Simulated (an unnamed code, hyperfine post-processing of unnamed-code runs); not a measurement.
## 23Na NMR of paramagnetic NaMnF4

How far does Mn shift the 23Na and 19F resonances of NaMnF4 at 340 K?

Method: DFT, PBEsol+U, plane-wave PAW, default files (PAW set soft_2), collinear spin, scalar-relativistic, in the unnamed code.

### 1. The structure

The structure is monoclinic, space group P2_1/c (No. 14). Conventional cell: a = 5.736 Å, b = 4.892 Å, c = 5.748 Å, α = 90.00°, β = 108.07°, γ = 90.00°. Nearest to Mn lie 6 F at 1.83 to 2.17 Å. Nearest to Na lie 6 F at 2.23 to 2.35 Å. F has 1 Mn at 1.83 Å and 2 Na at 2.23 to 2.28 Å nearest. Nearest to F lie 2 Mn at 1.88 to 2.17 Å and 1 Na at 2.35 Å. Farther neighbours and most contacts between anions are not listed.

As a file:

```cif
data_structure
_symmetry_space_group_name_H-M 'P2_1/c'
_symmetry_Int_Tables_number 14
_cell_length_a 5.7360
_cell_length_b 4.8920
_cell_length_c 5.7480
_cell_angle_alpha 90.000
_cell_angle_beta 108.070
_cell_angle_gamma 90.000
_cell_volume 153.34
loop_
_atom_site_label
_atom_site_type_symbol
_atom_site_symmetry_multiplicity
_atom_site_Wyckoff_symbol
_atom_site_fract_x
_atom_site_fract_y
_atom_site_fract_z
_atom_site_occupancy
Mn1 Mn 2 a 0.00000 0.00000 0.00000 1
Na1 Na 2 d 0.50000 0.00000 0.50000 1
F1 F 4 e 0.30432 0.84401 0.11420 1
F2 F 4 e 0.87309 0.73488 0.16365 1
```

The cell is an entry of the Crystallography Open Database; it need not be the form that is stable at ambient conditions. The atoms were relaxed beforehand at this level of theory at fixed cell, with all moments parallel.

### 2. The ferromagnetic state

The hyperfine field is read from the state with all Mn moments parallel, which stands for the saturated paramagnet. A Hubbard U holds the open shell closer to the ion than the plain functional does, which changes how much spin reaches the ligands.

File input.yaml:

```yaml
crystal:
  lattice:
    - [5.736, 0.0, 0.0]
    - [0.0, 4.892, 0.0]
    - [-1.7829071572, 0.0, 5.4644987024]
  atoms:
    - { symbol: Mn, position: [0.0, 0.0, 0.0], spin: 4.0 }
    - { symbol: Mn, position: [0.0, 0.5, 0.5], spin: 4.0 }
    - { symbol: Na, position: [0.5, 0.0, 0.5] }
    - { symbol: Na, position: [0.5, 0.5, 0.0] }
    - { symbol: F, position: [0.3043186188, 0.8440146924, 0.1141957497] }
    - { symbol: F, position: [0.6956813812, 0.3440146924, 0.3858042503] }
    - { symbol: F, position: [0.6956813812, 0.1559853076, 0.8858042503] }
    - { symbol: F, position: [0.3043186188, 0.6559853076, 0.6141957497] }
    - { symbol: F, position: [0.8730869576, 0.734881519, 0.1636476118] }
    - { symbol: F, position: [0.1269130424, 0.234881519, 0.3363523882] }
    - { symbol: F, position: [0.1269130424, 0.265118481, 0.8363523882] }
    - { symbol: F, position: [0.8730869576, 0.765118481, 0.6636476118] }
magnetization:
  spin_polarized: true
kpoints:
  mp_grid: { grid: [4, 4, 4] }
scf:
  lower_state_search: "off"
  occupations: { method: fermi_dirac, width: 0.02 }
hamiltonian:
  xc: pbesol
  hubbard: [{ species: Mn, l: d, u_eff: 3.9 }]
output:
  efg:
    contact_densities: true
    quadrupole_moments_barn: { Mn: 0.33, Na: 0.104 }
  forces: false
  write_density: true
  write_potential: true
  elf: true
  volumetric_format: npy
```

Launch:

```
dft run input.yaml --threads 4 --pin off --max-ram 8192MiB --backend cpu --events-out ev --progress --plain --runs-dir out
```

Numbers of over 12 decimals in the logs are rounded to 6 here.

What it wrote:

```text
[a pick of lines, long numbers rounded; other set-up, energy and force rows are left out]
Functional definition: PBEsol
Crystal: 12 atoms, lattice volume = 153.337 Å³
Basis set: ecut = 420 eV, 2989 PW (Γ)
Symmetry: 4 space group operations
Magnetic group: BNS 14.75 (UNI 82), of the structure as read, at distance tolerance 5.4e-5 Å
k-points: 30 of 64
Functional: x = pbesol(κ = 0.804, μ = 0.123457), c = pbesol(β = 0.046)
SCF iter   1: F=—  HF=-17129.236336 eV  |F-HF|=—  |Δ(HF+E_count)|=         —  Δρ=3.69e-1 (↑1.75e-1 ↓3.69e-1)  dr2=4.37e2  dr2_m=1.65e1  M=3.602 μB ∫|m|=3.726 μB  β_m=0.30  ethr=3.10e-3  ⟨swp⟩=5.8  Hψ=14965  notcnv=0  defer=23
preconditioner: auto → Kerker (q_TF=auto, 2.557 Å⁻¹)  [metal: Δε(μ)=0.004 eV  Ē_g=16.999 eV  σ=0.020 eV  W_gap=0.05  n_scr=34 (ndim 8)  ℏωp=27.5 eV  f_vac=0.089  D(μ)=12.56/eV (n_scr^D=144)]
SCF iter   2: F=—  HF=-17101.308431 eV  |F-HF|=—  |Δ(HF+E_count)|=    2.79e1  Δρ=8.01e-2 (↑7.77e-2 ↓8.01e-2)  dr2=2.01e1  dr2_m=8.01e-1  M=8.000 μB ∫|m|=8.305 μB  β_m=0.30  ethr=3.10e-3  ⟨swp⟩=4.1  Hψ=12530  notcnv=0  defer=353
preconditioner: auto → Resta (q_TF=auto, 2.557 Å⁻¹)  ε∞=3.1  [insulator: Δε(μ)=1.069 eV  Ē_g=18.937 eV  σ=0.020 eV  W_gap=1.00  n_scr=34 (ndim 8)  ℏωp=27.5 eV  f_vac=0.066  D(μ)=0.00/eV (n_scr^D=0)  ε∞_Penn≈3.1]
SCF iter   3: F=—  HF=-17098.242812 eV  |F-HF|=—  |Δ(HF+E_count)|=    3.07e0  Δρ=5.00e-2 (↑4.06e-2 ↓5.00e-2)  dr2=6.52e0  dr2_m=5.32e-1  M=8.000 μB ∫|m|=8.358 μB  β_m=0.30  ethr=3.10e-3  ⟨swp⟩=3.4  Hψ=8572  notcnv=0  defer=457
SCF iter   4: F=—  HF=-17097.635154 eV  |F-HF|=—  |Δ(HF+E_count)|=   6.08e-1  Δρ=2.72e-2 (↑2.20e-2 ↓2.72e-2)  dr2=1.48e0  dr2_m=3.81e-1  M=8.000 μB ∫|m|=8.409 μB  β_m=0.43  ethr=3.10e-3  ⟨swp⟩=3.1  Hψ=8466  notcnv=0  defer=473
SCF iter   5: F=—  HF=-17098.065660 eV  |F-HF|=—  |Δ(HF+E_count)|=   4.31e-1  Δρ=1.28e-2 (↑1.01e-2 ↓1.28e-2)  dr2=4.38e-1  dr2_m=8.30e-2  M=8.000 μB ∫|m|=8.384 μB  β_m=0.58  ethr=1.42e-3  ⟨swp⟩=3.5  Hψ=7295  notcnv=0  defer=474
SCF iter   6: F=—  HF=-17098.213927 eV  |F-HF|=—  |Δ(HF+E_count)|=   1.48e-1  Δρ=2.86e-3 (↑2.86e-3 ↓2.30e-3)  dr2=2.94e-2  dr2_m=2.61e-3  M=8.000 μB ∫|m|=8.340 μB  β_m=0.68  ethr=4.21e-4  ⟨swp⟩=3.0  Hψ=7021  notcnv=0  defer=474
SCF iter   7: F=—  HF=-17098.214143 eV  |F-HF|=—  |Δ(HF+E_count)|=   2.16e-4  Δρ=1.25e-3 (↑1.25e-3 ↓1.05e-3)  dr2=5.94e-3  dr2_m=5.30e-4  M=8.000 μB ∫|m|=8.323 μB  β_m=0.72  ethr=2.82e-5  ⟨swp⟩=2.6  Hψ=6134  notcnv=0  defer=474
SCF iter   8: F=—  HF=-17098.216167 eV  |F-HF|=—  |Δ(HF+E_count)|=   2.02e-3  Δρ=6.85e-4 (↑5.05e-4 ↓6.85e-4)  dr2=1.68e-3  dr2_m=9.63e-5  M=8.000 μB ∫|m|=8.316 μB  β_m=0.84  ethr=5.71e-6  ⟨swp⟩=2.2  Hψ=6345  notcnv=0  defer=474
SCF iter   9: F=—  HF=-17098.216758 eV  |F-HF|=—  |Δ(HF+E_count)|=   5.91e-4  Δρ=4.43e-4 (↑4.32e-4 ↓4.43e-4)  dr2=6.77e-4  dr2_m=1.36e-5  M=8.000 μB ∫|m|=8.312 μB  β_m=0.73  ethr=1.62e-6  ⟨swp⟩=2.0  Hψ=6646  notcnv=0  defer=474
SCF iter  10: F=—  HF=-17098.216687 eV  |F-HF|=—  |Δ(HF+E_count)|=   7.14e-5  Δρ=8.59e-5 (↑8.59e-5 ↓6.16e-5)  dr2=2.10e-5  dr2_m=6.91e-7  M=8.000 μB ∫|m|=8.310 μB  β_m=0.77  ethr=6.51e-7  ⟨swp⟩=2.0  Hψ=6251  notcnv=0  defer=474
SCF iter  11: F=—  HF=-17098.216699 eV  |F-HF|=—  |Δ(HF+E_count)|=   1.18e-5  Δρ=3.44e-5 (↑3.44e-5 ↓2.09e-5)  dr2=3.11e-6  dr2_m=1.97e-7  M=8.000 μB ∫|m|=8.310 μB  β_m=0.88  ethr=2.02e-8  ⟨swp⟩=2.0  Hψ=5961  notcnv=0  defer=474
SCF iter  12: F=—  HF=-17098.216702 eV  |F-HF|=—  |Δ(HF+E_count)|=   3.27e-6  Δρ=2.56e-5 (↑2.56e-5 ↓1.47e-5)  dr2=1.75e-6  dr2_m=6.81e-8  M=8.000 μB ∫|m|=8.310 μB  β_m=0.72  ethr=2.99e-9  ⟨swp⟩=2.0  Hψ=6666  notcnv=0  defer=474
SCF iter  13: F=-17098.216702 eV  HF=-17098.216702 eV  |F-HF|=9.96e-9  |Δ(HF+E_count)|=   3.95e-7  Δρ=5.48e-6 (↑5.48e-6 ↓4.08e-6)  dr2=7.99e-8  dr2_m=7.38e-9  M=8.000 μB ∫|m|=8.310 μB  ethr=9.62e-11  ⟨swp⟩=9.6  Hψ=18164  notcnv=0
SCF 1 converged in 13 iterations: F = -17098.216702 eV  dr2 = 7.99e-8
SCF converged after 13 iterations
Magnetization: 8.0000 μB (56.0000 up, 48.0000 down)
Absolute magnetization: 8.3303 μB (∫|ρ↑−ρ↓|, with the PAW one-centre terms)
Per-site moments (μB) at R_I (Å): [(3.252581, 0.754928), (3.252581, 0.754928), (0.000580688, 0.920529), (0.000580688, 0.920529), (0.00539492, 0.754928), (0.00539492, 0.754928), (0.00539492, 0.754928), (0.00539492, 0.754928), (0.030492, 0.774102), (0.030492, 0.774102), (0.030492, 0.774102), (0.030492, 0.774102)]
Free energy (F): -17098.216702 eV
Fermi energy:    4.026363 eV
--- PAW observables at the nuclei: V_zz in 10²¹ V/m², potentials from the cell's mean, atoms counted from 1 ---
  atom   1  Mn V_zz =    -2.148950   η = 0.6958   by run symmetry: allowed   C_q = -17.1473 MHz
            electrostatic potential = -3021.496047 V   contact ρ = 87587.977749 e/Å³   contact ρ_s (e/Å³): all electrons -2.578517, valence +5.964317
  atom   2  Mn V_zz =    -2.148950   η = 0.6958   by run symmetry: allowed   C_q = -17.1473 MHz
            electrostatic potential = -3021.496047 V   contact ρ = 87587.977749 e/Å³   contact ρ_s (e/Å³): all electrons -2.578517, valence +5.964317
  atom   3  Na V_zz =    +0.948266   η = 0.6425   by run symmetry: allowed   C_q = +2.3846 MHz
            electrostatic potential = -977.392294 V   contact ρ = 5875.700707 e/Å³   contact ρ_s (e/Å³): all electrons +0.026724, valence +0.026020
  atom   4  Na V_zz =    +0.948266   η = 0.6425   by run symmetry: allowed   C_q = +2.3846 MHz
            electrostatic potential = -977.392294 V   contact ρ = 5875.700707 e/Å³   contact ρ_s (e/Å³): all electrons +0.026724, valence +0.026020
  atom   5  F  V_zz =   +10.977307   η = 0.2627   by run symmetry: allowed
            electrostatic potential = -734.946782 V   contact ρ = 3109.227319 e/Å³   contact ρ_s (e/Å³): all electrons +0.034597, valence +0.049126
  atom   6  F  V_zz =   +10.977307   η = 0.2627   by run symmetry: allowed
            electrostatic potential = -734.946782 V   contact ρ = 3109.227319 e/Å³   contact ρ_s (e/Å³): all electrons +0.034597, valence +0.049126
  atom   7  F  V_zz =   +10.977307   η = 0.2627   by run symmetry: allowed
            electrostatic potential = -734.946782 V   contact ρ = 3109.227319 e/Å³   contact ρ_s (e/Å³): all electrons +0.034597, valence +0.049126
  atom   8  F  V_zz =   +10.977307   η = 0.2627   by run symmetry: allowed
            electrostatic potential = -734.946782 V   contact ρ = 3109.227319 e/Å³   contact ρ_s (e/Å³): all electrons +0.034597, valence +0.049126
  atom   9  F  V_zz =   +11.186988   η = 0.3173   by run symmetry: allowed
            electrostatic potential = -734.590304 V   contact ρ = 3109.358354 e/Å³   contact ρ_s (e/Å³): all electrons +0.619151, valence +0.709554
  atom  10  F  V_zz =   +11.186988   η = 0.3173   by run symmetry: allowed
            electrostatic potential = -734.590304 V   contact ρ = 3109.358354 e/Å³   contact ρ_s (e/Å³): all electrons +0.619151, valence +0.709554
  atom  11  F  V_zz =   +11.186988   η = 0.3173   by run symmetry: allowed
            electrostatic potential = -734.590304 V   contact ρ = 3109.358354 e/Å³   contact ρ_s (e/Å³): all electrons +0.619151, valence +0.709554
  atom  12  F  V_zz =   +11.186988   η = 0.3173   by run symmetry: allowed
            electrostatic potential = -734.590304 V   contact ρ = 3109.358354 e/Å³   contact ρ_s (e/Å³): all electrons +0.619151, valence +0.709554
--- Band table (eV; the first three rows and the last of 60) ---
  k-point 0 ↑: bands = ["-77.9966", "-77.9964", "-46.9518", "-46.9512", "-46.9087", "-46.9087", "-46.5861", "-46.5844", "-44.9795", "-44.9780", "-19.1346", "-18.7137", "-18.6472", "-18.6465", "-18.4057", "-18.3439", "-18.3412", "-18.3152", "-17.0771", "-17.0703", "-17.0372", "-17.0348", "-16.8727", "-16.8244", "-3.3432", "-3.1020", "-2.8111", "-2.7471", "-2.6211", "-2.1754", "-2.0742", "-1.5872", "-1.5489", "-1.4513" [...]
  k-point 1 ↑: bands = ["-77.9966", "-77.9964", "-46.9517", "-46.9513", "-46.9087", "-46.9087", "-46.5858", "-46.5847", "-44.9792", "-44.9782", "-19.0880", "-18.8023", "-18.6414", "-18.6397", "-18.4029", "-18.3619", "-18.3246", "-18.2892", "-17.0585", "-17.0515", "-17.0312", "-17.0208", "-16.9024", "-16.8566", "-3.2007", "-2.9372", "-2.7409", "-2.6916", "-2.4254", "-2.2001", "-2.1669", "-1.8858", "-1.8317", "-1.5620" [...]
  k-point 2 ↑: bands = ["-77.9965", "-77.9965", "-46.9515", "-46.9515", "-46.9087", "-46.9087", "-46.5853", "-46.5853", "-44.9786", "-44.9786", "-18.9614", "-18.9614", "-18.6373", "-18.6373", "-18.3842", "-18.3842", "-18.2932", "-18.2932", "-17.0470", "-17.0470", "-16.9854", "-16.9854", "-16.9303", "-16.9303", "-2.8489", "-2.8489", "-2.6472", "-2.6472", "-2.3450", "-2.3450", "-2.0535", "-2.0535", "-1.9006", "-1.9006" [...]
  k-point 29 ↓: bands = ["-73.7297", "-73.7297", "-44.9778", "-44.9778", "-43.0940", "-43.0940", "-42.8889", "-42.8889", "-41.9326", "-41.9326", "-18.7541", "-18.7541", "-18.5783", "-18.5783", "-18.3635", "-18.3635", "-18.2634", "-18.2634", "-17.0727", "-17.0727", "-17.0309", "-17.0309", "-16.8408", "-16.8408", "-2.0728", "-2.0728", "-1.4395", "-1.4395", "-1.1819", "-1.1819", "-0.8509", "-0.8509", "-0.4674", "-0.4674 [...]
Occupation matrices written to <dir>
```

Elapsed: 15 s, on 4 threads of Arm Neoverse V2, shared host; peak memory 0.9 GiB; 57 s of CPU time.

The cell holds 8.00 μB on 2 Mn, so S = 2.00. The contact field is B = (2μ₀/3) μB ρ_s, 7.769 T for 1 e/Å³, and A_iso = γB/(2πS) sums over all ions. The valence part leaves out the polarisation of the shells that the files keep in the core (H has none; for Li and Na most or all inner electrons count as valence):

| site | atom | atoms in cell | links to Mn | field (T) | valence part (T) | A_iso (MHz) |
| --- | --- | --- | --- | --- | --- | --- |
| Na | 3 | 2 | 6 Mn through links of 96° (2), 110° (2), 126° (2) and 136° (2) | 0.208 | 0.202 | 1.17 |
| F(1) | 5 | 4 | bonded to 1 Mn at 1.83 Å | 0.269 | 0.382 | 5.39 |
| F(2) | 9 | 4 | bonded to 2 Mn at 1.88 to 2.17 Å | 4.81 | 5.51 | 96.4 |

Spin density in the ac plane at fractional y = 0.000, with atoms of Mn and Na within 0.2 Å of it.

Ten even steps from '_' (0.0 e/Å³) to '@' (6.9 e/Å³), each cell a mean:
```
**::________________________..++
..____________________________..
________________________________
________________________________
________________________________
________________________________
________________________________
________________________________
________________________________
________________________________
________________________________
________________________________
________________________________
________________________________
==::__________________________::
@@--________________________..**
```
Columns run along a (5.7 Å), rows up along c (5.7 Å). Atoms in or near the plane, at fractional coordinates: Mn at (0.00, 0.00), Na at (0.50, 0.50).

### 3. Reversing single moments

Above the ordering point the moments are not free: their couplings set the Weiss constant, which scales every shift. Reversing one ion measures these couplings, and shows at once how much of each shift that ion sends.

input.yaml, as its differences from that of step 2:

```diff
@@ -6,4 +6,4 @@
   atoms:
-    - { symbol: Mn, position: [0.0, 0.0, 0.0], spin: 4.0 }
-    - { symbol: Mn, position: [0.0, 0.5, 0.5], spin: 4.0 }
+    - { symbol: Mn, position: [0.0, 0.0, 0.0], spin: -3.3 }
+    - { symbol: Mn, position: [0.0, 0.5, 0.5], spin: 3.3 }
     - { symbol: Na, position: [0.5, 0.0, 0.5] }
@@ -33,5 +33 @@
   forces: false
-  write_density: true
-  write_potential: true
-  elf: true
-  volumetric_format: npy
```

What it wrote:

```text
[a pick of lines, long numbers rounded; other set-up, energy and force rows are left out]
[...]
atom   1  Mn V_zz =    -2.593451   η = 0.1586   by run symmetry: allowed   C_q = -20.6941 MHz
[...]
atom   2  Mn V_zz =    -2.593957   η = 0.1585   by run symmetry: allowed   C_q = -20.6981 MHz
[...]
atom   3  Na V_zz =    +0.949018   η = 0.6406   by run symmetry: allowed   C_q = +2.3865 MHz
[...]
atom   4  Na V_zz =    +0.949013   η = 0.6406   by run symmetry: allowed   C_q = +2.3865 MHz
[...]
atom   5  F  V_zz =   +11.035017   η = 0.2656   by run symmetry: allowed
[...]
atom   6  F  V_zz =   +11.034693   η = 0.2656   by run symmetry: allowed
[...]
atom   7  F  V_zz =   +11.035017   η = 0.2656   by run symmetry: allowed
[...]
atom   8  F  V_zz =   +11.034693   η = 0.2656   by run symmetry: allowed
[...]
atom   9  F  V_zz =   +10.662431   η = 0.3583   by run symmetry: allowed
[...]
atom  10  F  V_zz =   +10.662205   η = 0.3583   by run symmetry: allowed
[...]
atom  11  F  V_zz =   +10.662431   η = 0.3583   by run symmetry: allowed
[...]
atom  12  F  V_zz =   +10.662205   η = 0.3583   by run symmetry: allowed
[...]
Occupation matrices written to <dir>
```

It took 16 s on 4 threads; peak memory 0.99 GiB; 60 s of CPU time.

The parallel state has -17098.2167 eV at zero smearing. Each flip reverses one ion with all its periodic images. It gives an energy and, by half the change of the contact field, the share of that set of ions in each shift at 340 K (ppm; atoms of one site can get unlike shares):

| atom reversed | energy (eV) | change (meV) | Na | F(1) | F(2) |
| --- | --- | --- | --- | --- | --- |
| Mn1 | -17098.1957 | 21.0 | 285 / 535 | 78 / 984 | 2620 / 16400 |

In mean-field theory Θ = ΔE (S + 1) / (6 S k_B): Θ = 61 K. Couplings between an ion and its own images are missing, but in this cell they lie beyond the nearest magnetic neighbours. Θ = 0 is used for the shifts.

### 4. The ladder of functionals

Spin transfer to the ligands hangs on how far the functional delocalises the open shell, so other levels show how much the fields depend on it.

Contact fields (T) with all moments parallel; times on 4 threads of Arm Neoverse V2, shared host.

| level | moment (μB) | time | Na | F(1) | F(2) |
| --- | --- | --- | --- | --- | --- |
| PBEsol +U Mn 3.9 eV | 8.00 | 15 s | 0.208 | 0.269 | 4.81 |
| PBEsol +U Mn 5 eV | 8.00 | 13 s | 0.186 | 0.203 | 4.48 |
| PBEsol +U Mn 3 eV | 8.00 | 17 s | 0.226 | 0.319 | 5.10 |

### 5. Scaling to the paramagnet

The shift is δ = B · g μB (S + 1) / (3 k_B (T − Θ)) with g = 2; at 340 K and Θ = 0 K one tesla gives 3951 ppm. The anisotropy is a sum over point dipoles on the Mn ions, scaled alike; on atoms bound to Mn, spin in their own p shell adds an anisotropy that this leaves out.

| site | nucleus | δ_iso (ppm) | with the calculated Θ | reduced anisotropy (ppm) | asymmetry |
| --- | --- | --- | --- | --- | --- |
| Na | 23Na | 820 | 999 | 1180 | 0.03 |
| F(1) | 19F | 1060 | 1290 | 4560 | 0.04 |
| F(2) | 19F | 19000 | 23200 | 5630 | 0.12 |

The reduced anisotropy is δ_zz − δ_iso, with zz the principal value farthest from δ_iso. The Weiss constant adds its own doubt: exchange couplings from semilocal functionals with a U can miss even their sign, and a Θ lower by 100 K would lower every shift by 23 %.

23Na MAS at 11.7 T (131.8 MHz), 20 kHz, 340 K; contact and dipolar shift alone, no orbital or quadrupolar part; lines under 1.5 % of the strongest are left out. Lines of the NMR spectrum (strongest = 100):

| position (ppm) | label | intensity |
| --- | --- | --- |
| -89.8 | Na -6 | 2.3 |
| 61.9 | Na -5 | 9.1 |
| 213.6 | Na -4 | 42 |
| 365.3 | Na -3 | 100 |
| 517.0 | Na -2 | 79 |
| 668.7 | Na -1 | 51 |
| 820.4 | Na centre | 14 |
| 972.1 | Na +1 | 37 |
| 1123.8 | Na +2 | 42 |
| 1275.5 | Na +3 | 12 |
| 1427.2 | Na +4 | 34 |
| 1578.9 | Na +5 | 29 |
| 1730.6 | Na +6 | 24 |
| 1882.2 | Na +7 | 13 |
| 2033.9 | Na +8 | 5.5 |
| 2185.6 | Na +9 | 1.9 |

### 6. Summary of results

* spin of Mn: 2.00
* Weiss constant, mean field (rough, not used): 61 K
* 23Na contact shift at 340 K, Θ = 0 K: 820 ppm
* 19F contact shift at 340 K, Θ = 0 K: 1060, 19000 ppm

In words: At 340 K the Mn moments shift 23Na on Na by 820 ppm, 19F on F(1) by 1060 ppm and 19F on F(2) by 19000 ppm, scaled with a pure Curie law. No measured Weiss constant is at hand, and the one from single flips is too rough to scale with, so the shifts are given for a pure Curie law; each 30 K of Θ would move them by about 9 %. The calculated Θ of 61 K would multiply them by 1.22. Over the levels shown that keep the moment, the field at Na runs from 0.186 T (PBEsol +U Mn 5 eV) to 0.226 T (PBEsol +U Mn 3 eV). 2 further runs of this session (trial settings, or flips that did not finish) are not shown. All this holds only well above the ordering temperature and the strongest exchange, neither of which is computed. The orbital (chemical) shift and the pseudocontact shift from g anisotropy are not included. For anions bound to the magnetic ion the point-dipole anisotropy lacks the spin in their own p orbitals, and their lines are broad and relax fast. On F(1) total and valence fields differ by over a quarter of the total (by up to 0.42 times the total); that core part hangs on the functional and on the program's treatment of the cores, and where it exceeds the total neither size nor sign of the shift is settled. The dipole sum is for a spherical crystallite; bulk susceptibility, which broadens real lines, and quadrupolar couplings are left out.

[Logs are printed without paths, hosts, clocks, repeated set-up lines and the standing remarks that a program may print on its own settings, such as how far it seeks lower states.]

[Hosts, paths, dates, database ids (printed as entryN), source tags and the programs' standing remarks are cut or masked in the printed files.]
